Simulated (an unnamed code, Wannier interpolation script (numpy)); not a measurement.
# LaMg: Hall response under strain, part 2 of 2

How sensitive is the Hall response of LaMg to the lattice?

unnamed code; PBEsol, plane waves, spinors with spin–orbit coupling; Wannier interpolation.

So far, spin Hall conductivity: step 4 (Berry-phase sums) 177; step 7 (interpolation on dense meshes) 83.

## 8. Self-consistent run, the unnamed code

Level of this step: PBEsol plane-wave DFT on spinors with spin-orbit coupling, PAW potentials (unnamed code).

The cell is changed (volume strain +0.030, counted from the unstrained cell), and the chain is run anew.

The cell differs from the one that the last finished run ended in (a 4.047 → 4.004 Å, b 4.047 → 4.004 Å, c 3.806 → 4.004 Å).

The input, input.yaml:

```yaml
crystal:
  lattice:
    - [4.00425998, 0.0, 0.0]
    - [0.0, 4.00425998, 0.0]
    - [0.0, 0.0, 4.00425998]
  atoms:
    - { symbol: La, position: [0.5, 0.5, 0.5] }
    - { symbol: Mg, position: [0.0, 0.0, 0.0] }
kpoints:
  mp_grid: { grid: [5, 5, 5] }
  band_path:
    path:
      - [0.0, 0.0, 0.0]
      - [0.0, 0.5, 0.0]
      - [0.5, 0.5, 0.0]
      - [0.0, 0.0, 0.0]
      - [0.5, 0.5, 0.5]
      - [0.0, 0.5, 0.0]
    npoints: 15
scf:
  occupations: { method: fermi_dirac, width: 0.05 }
  n_extra_bands: 37
  max_iter: 120
hamiltonian:
  xc: pbesol
magnetization:
  noncollinear: true
  spin_orbit: true
output:
  write_bands: true
  eigenvalues: true
checkpoint:
  write: ck
```

Launch:

```console
> dft run input.yaml --threads 4 --pin off --max-ram 9216MiB --backend cpu --events-out ev --progress --plain --runs-dir out
```

Numbers of over 12 decimals in the logs are rounded to 6 here.

Log:

```text
[...]
Crystal: 2 atoms, lattice volume = 64.205 Å³
Basis set: ecut = 420 eV, 1237 PW (Γ)
Bands: 58, of which v1, the nominal top of the filled ones, is band 21 counted from 1 (20 counted from 0)
Symmetry: 48 space group operations + 48 with time reversal
[...]
k-points: 10 of 125
Projection manifold: j_resolved (fully-relativistic pseudo-atomic orbitals)
[...]
k-point 0: bands = [... 17 lower, 3.3179, 7.5194, 7.5194, 7.5194, 7.5194, 9.4675, 9.4675, 9.4675, ... 33 higher]
  k-point 1: bands = [... 17 lower, 3.8260, 7.6460, 7.6460, 7.7207, 7.7207, 9.3649, 9.3649, 9.4491, ... 33 higher]
  k-point 2: bands = [... 17 lower, 5.0925, 6.7028, 6.7028, 8.1523, 8.1523, 9.3262, 9.3262, 9.3358, ... 33 higher]
  k-point 9: bands = [... 17 lower, 6.1765, 6.8370, 6.8370, 6.8593, 6.8593, 8.9269, 8.9269, 9.5181, ... 33 higher]
[key lines of the parts left out:]
SCF converged after 7 iterations
Magnetization: |M| = 0.0000 μB,  M = (+0.0000, +0.0000, +0.0000) μB
Free energy (F): -8078.739311 eV
Fermi energy:    7.977483 eV
```

Wall time 5.2 s (4 threads of Intel Xeon Platinum 8559C (Emerald Rapids), shared host); peak memory 0.69 GiB; 19 s of CPU time.

Numbers from this step:

```yaml
fermi_energy: 7.977 eV
```

The run, held to time reversal, converged; its Fermi energy lies at 7.98 eV on this program's zero.

## 9. Wannier functions

The Wannier step is made anew for this run.

Trial orbitals: La 6s, La 6p, La 5d, La 4f, Mg 3s and Mg 3p (40 spinor functions). The windows are counted from the Fermi energy of the run before: outer to 24.6 eV above it, frozen to 3.0 eV.

input.yaml, the sections that differ from step 8:

```yaml
kpoints:
  mp_grid: { grid: [5, 5, 5] }
checkpoint:
  read: ck
output:
  wannier:
    kmesh: [4, 4, 4]
    projections:
      - { species: La, l: s, shell: 6 }
      - { species: La, l: p, shell: 6 }
      - { species: La, l: d, shell: 5 }
      - { species: La, l: f, shell: 4 }
      - { species: Mg, l: s, shell: 3 }
      - { species: Mg, l: p, shell: 3 }
    seedname: w
    disentanglement:
      window: [3.17, 32.61]
      frozen_window: [3.17, 10.98]
      conv_tol: 1.0e-07
      mix: 1.0
    minimise: true
    conv_tol: 1.0e-05
    max_iter: 1500
    write_tb: true
# crystal, scf, hamiltonian, magnetization: as in step 8
```

Log:

```text
[...]
Crystal: 2 atoms, lattice volume = 64.205 Å³
Basis set: ecut = 420 eV, 1237 PW (Γ)
Bands: 58, of which v1, the nominal top of the filled ones, is band 21 counted from 1 (20 counted from 0)
Symmetry: 48 space group operations + 48 with time reversal
[...]
k-points: 10 of 125
Projection manifold: j_resolved (fully-relativistic pseudo-atomic orbitals)
[...]
WARN: <dir> 3886 periodic images of 3494 elements of H(R) lie 4.88e-4 to 1.95e-3 Å beyond their element's nearest image, near the 9.77e-4 Å window within which an element is shared among its images; whether they share it moves the interpolated H(k) by 6.4e-2 eV (Frobenius norm, root mean square over the Brillouin zone); at the model's own mesh points H(k) does not change
[key lines of the parts left out:]
SCF converged after 2 iterations
Magnetization: |M| = 0.0000 μB,  M = (+0.0000, +0.0000, +0.0000) μB
Free energy (F): -8078.739311 eV
Fermi energy:    7.977471 eV
```

Elapsed: 10 s, on 4 threads; peak memory 0.74 GiB.

This step gave:

```yaml
gauge_invariant_spread: 47.22 Å²
total_spread: 60.65 Å²
line_searches_of_the_spread: 82
subspace_iterations: 45
mean_miss_of_frozen_states_between_mesh_points: 0.003824 eV
```

The run warns that some states missed the solver's threshold; the test on the path below shows whether that reached the model.

## 10. Interpolation on dense meshes

The script again builds its own model from the overlaps and sums it.

The input, berry.in:

```
seed = w
model = projections
fermi_energy = 7.97748
temperature = 300
threads = 4
electrons = 5
meshes = 24 24 24  52 52 52  80 80 80
reduce_mesh = true
outer_window = 3.17 31.95
frozen_window = 3.17 10.98
subspace_iterations = 15
spread_steps = 150
start = atomic
broadening = 0.2
bands_file = bands.tsv
path = 0 0 0  0 0.5 0  0.5 0.5 0  0 0 0  0.5 0.5 0.5  0 0.5 0
check_window = 1.5
```

Launch:

```console
> python berry.py berry.in
```

Log:

```text
Wannier interpolation of Berry-phase quantities

 bands 88, functions 40, k-points 64 (4 4 4), neighbours 6
 states in the outer window: 64 to 70; frozen: 20 to 26
 subspace: Omega_I = 47.4046 A^2 after 15 iterations; least singular value of the projections 7.47e-02; spread descent 150 steps; share on the trial orbitals 0.9909
 total spread 61.5044 A^2
   n      centre (A)                     spread (A^2)
   1    2.8417    2.2204    2.1677     1.7985
   2    1.1506    1.7714    1.8573     1.8122
   3    2.5284    2.2162    1.2368     1.9149
   4    1.5242    1.7358    2.7693     1.9035
   5    1.1817    2.3035    2.3415     1.8827
   6    2.8261    1.6856    1.6785     1.8854
[...]
sums are averaged over 96 operations of the point group (48 with time reversal)
 Fermi level of the model for 5 electrons at 300 K: 8.0390 eV (+62 meV from the typed one)

 bands on the path within 1.5 eV of the Fermi level: miss against the run's own, r.m.s. 11.7 meV, largest 59 meV (1467 levels)
 model ready after 17 s

 anomalous Hall conductivity at the Fermi level (S/cm)
   mesh            T = 0: yz          zx          xy    |  T: yz          zx          xy       seconds   points summed
   24   24   24          0.0         0.0         0.0  |         0.0         0.0         0.0      10.7     13824
   52   52   52          0.0         0.0         0.0  |         0.0         0.0         0.0       4.3      5376
   80   80   80          0.0         0.0         0.0  |         0.0         0.0         0.0      14.1     18304
 mesh 24 24 24: spin Hall z:xy x:yz y:zx     168.5     168.5     168.5; orbital    2672.4    2672.4    2672.4; Nernst   0.000   0.000   0.000
 mesh 52 52 52: spin Hall z:xy x:yz y:zx     180.9     180.9     180.9; orbital    2669.4    2669.4    2669.4; Nernst   0.000   0.000   0.000
 mesh 80 80 80: spin Hall z:xy x:yz y:zx     179.9     179.9     179.9; orbital    2669.6    2669.6    2669.6; Nernst   0.000   0.000   0.000
 largest part removed by the averaging on the shifted mesh 24 24 24 (noise of model and mesh): ahc 4, shc 12, ohc 34

 at the Fermi level, T = 300 K: states below 5.000, density of states 2.283 /eV a cell
[...]
plasma energies xx yy zz (eV):    3.439    3.439    3.439
[...]
spin Hall conductivity ((hbar/e) S/cm); rows current, columns field
   x         0.0        0.0        0.0
             0.0        0.0      179.9
             0.0     -179.9        0.0
   y         0.0        0.0     -179.9
             0.0        0.0        0.0
           179.9        0.0        0.0
   z         0.0      179.9        0.0
          -179.9        0.0        0.0
             0.0        0.0        0.0
 orbital (atom-centred) Hall conductivity ((hbar/e) S/cm); rows current, columns field
   x         0.0        0.0        0.0
             0.0        0.0     2669.6
             0.0    -2669.6        0.0
   y         0.0        0.0    -2669.6
             0.0        0.0        0.0
          2669.6        0.0        0.0
   z         0.0     2669.6        0.0
         -2669.6        0.0        0.0
             0.0        0.0        0.0
[...]
done after 46 s
```

The job ended after 46 s (4 threads; peak memory 0.39 GiB; 2.3 min of CPU time).

Counting electrons on the dense mesh moves the Fermi energy by +62 meV from the typed one; the mesh and smearing of the self-consistent run and the miss of the model all enter. All sums of the script use the moved value.

The model follows the run's bands within 1.5 eV of the Fermi energy to 12 meV r.m.s. and 59 meV at worst, inside the 50 and 400 meV that were set as limits.

On the meshes from coarse to fine the spin Hall component z:xy at 300 K reads 168, 181 and 180 (hbar/e) S/cm. The last step changes it by under 1 %, so at the Fermi energy the sum has settled for this model.

## 11. The runs together

| run | spin Hall conductivity ((hbar/e) S/cm) | miss along the path near the Fermi energy, r.m.s. (eV) | core-minutes |
| --- | --- | --- | --- |
| unstrained | 177 | 0.0120 | 3.9 |
| axial strain -0.040 | 83 | 0.00765 | 3.3 |
| volume strain +0.030 | 180 | 0.0117 | 4.1 |

The runs together, line z:xy. Spin Hall conductivity, z:xy against shift of the Fermi energy, zero at the neutral filling; values in (hbar/e) S/cm:

| shift of the Fermi energy (eV) | unstrained | axial strain -0.040 | volume strain +0.030 |
| --- | --- | --- | --- |
| -1.50 | -9.8 | -12.6 | 6.4 |
| -1.40 | -15.5 | 5.6 | -22.1 |
| -1.30 | -10.3 | 16.7 | -20.9 |
| -1.20 | -11.4 | 20.2 | -8.3 |
| -1.10 | -5.6 | 19.6 | -8.6 |
| -1.00 | 6.2 | 24.7 | -7.6 |
| -0.90 | 23.2 | 34.8 | 7.2 |
| -0.80 | 56.6 | 41.1 | 49 |
| -0.65 | 135 | 139 | 132 |
| -0.55 | 158 | 170 | 141 |
| -0.45 | 206 | 201 | 163 |
| -0.35 | 290 | 186 | 249 |
| -0.25 | 338 | 139 | 369 |
| -0.15 | 347 | 197 | 393 |
| -0.05 | 273 | 133 | 296 |
| 0.00 | 177 | 83.1 | 180 |
| 0.05 | 114 | 63.7 | 109 |
| 0.15 | 45.8 | 56.6 | 48.5 |
| 0.25 | 31.4 | 34.5 | 43.7 |
| 0.35 | 14.8 | -35.3 | 33 |
| 0.45 | -73.3 | -278 | -55.6 |
| 0.55 | -180 | -249 | -188 |
| 0.65 | -120 | -104 | -108 |
| 0.80 | -33.4 | -74.6 | -39.8 |
| 0.90 | -46.9 | -115 | -62.4 |
| 1.00 | -141 | -352 | -157 |
| 1.10 | -198 | -544 | -83.5 |
| 1.20 | -148 | -252 | -26.3 |
| 1.30 | -178 | 176 | -132 |
| 1.40 | -46.8 | 461 | -36.5 |
| 1.50 | -137 | 98.2 | -982 |

The three components z:xy, x:yz and y:zx, in (ħ/e) S/cm:

```
                 run  z:xy  x:yz  y:zx
          unstrained   177   177   177
 axial strain -0.040    83   197   193
volume strain +0.030   180   180   180
```

## 12. Results

```yaml
spin_hall_conductivity_z_xy_unstrained: 177 (hbar/e) S/cm
spin_hall_conductivity_z_xy_axial_strain_minus_0p040: 83 (hbar/e) S/cm, in doubt
spin_hall_conductivity_z_xy_volume_strain_plus_0p030: 180 (hbar/e) S/cm
```

The component that moves most, z:xy, spans 83 to 180 (ħ/e) S/cm over the 3 runs whose values stand. Atoms moved with the cell and were not relaxed. In doubt for axial strain -0.040: the spin Hall value (not converged in the mesh). The key l_leaves_out is set in some of the runs alone, so the orbital Hall values in their logs rest on different operators. Some of the Wannier steps also ran the program's own minimisation, which adds to their cost and isn't used in the sums. Axial strain changes the main axis by the stated share at fixed volume. Only the intrinsic part is computed; wherever there are carriers, scattering adds side-jump and skew parts of either sign.

[Logs and program files are shortened in this print: banners, set-up blocks, solver, clock and traceback lines can be left out without a mark of their own.]

[Logs are printed without paths, hosts, clocks, repeated set-up lines and the standing remarks that a program may print on its own settings, such as how far it seeks lower states.]

[Hosts, paths, dates, database ids (printed as entryN), source tags and the programs' standing remarks are cut or masked in the printed files.]

[Where a cell is said to come from a database of computed structures, the database is the Materials Project.]

[Lattice constants of own cells that a recipe calls measured were typed without a cited source.]
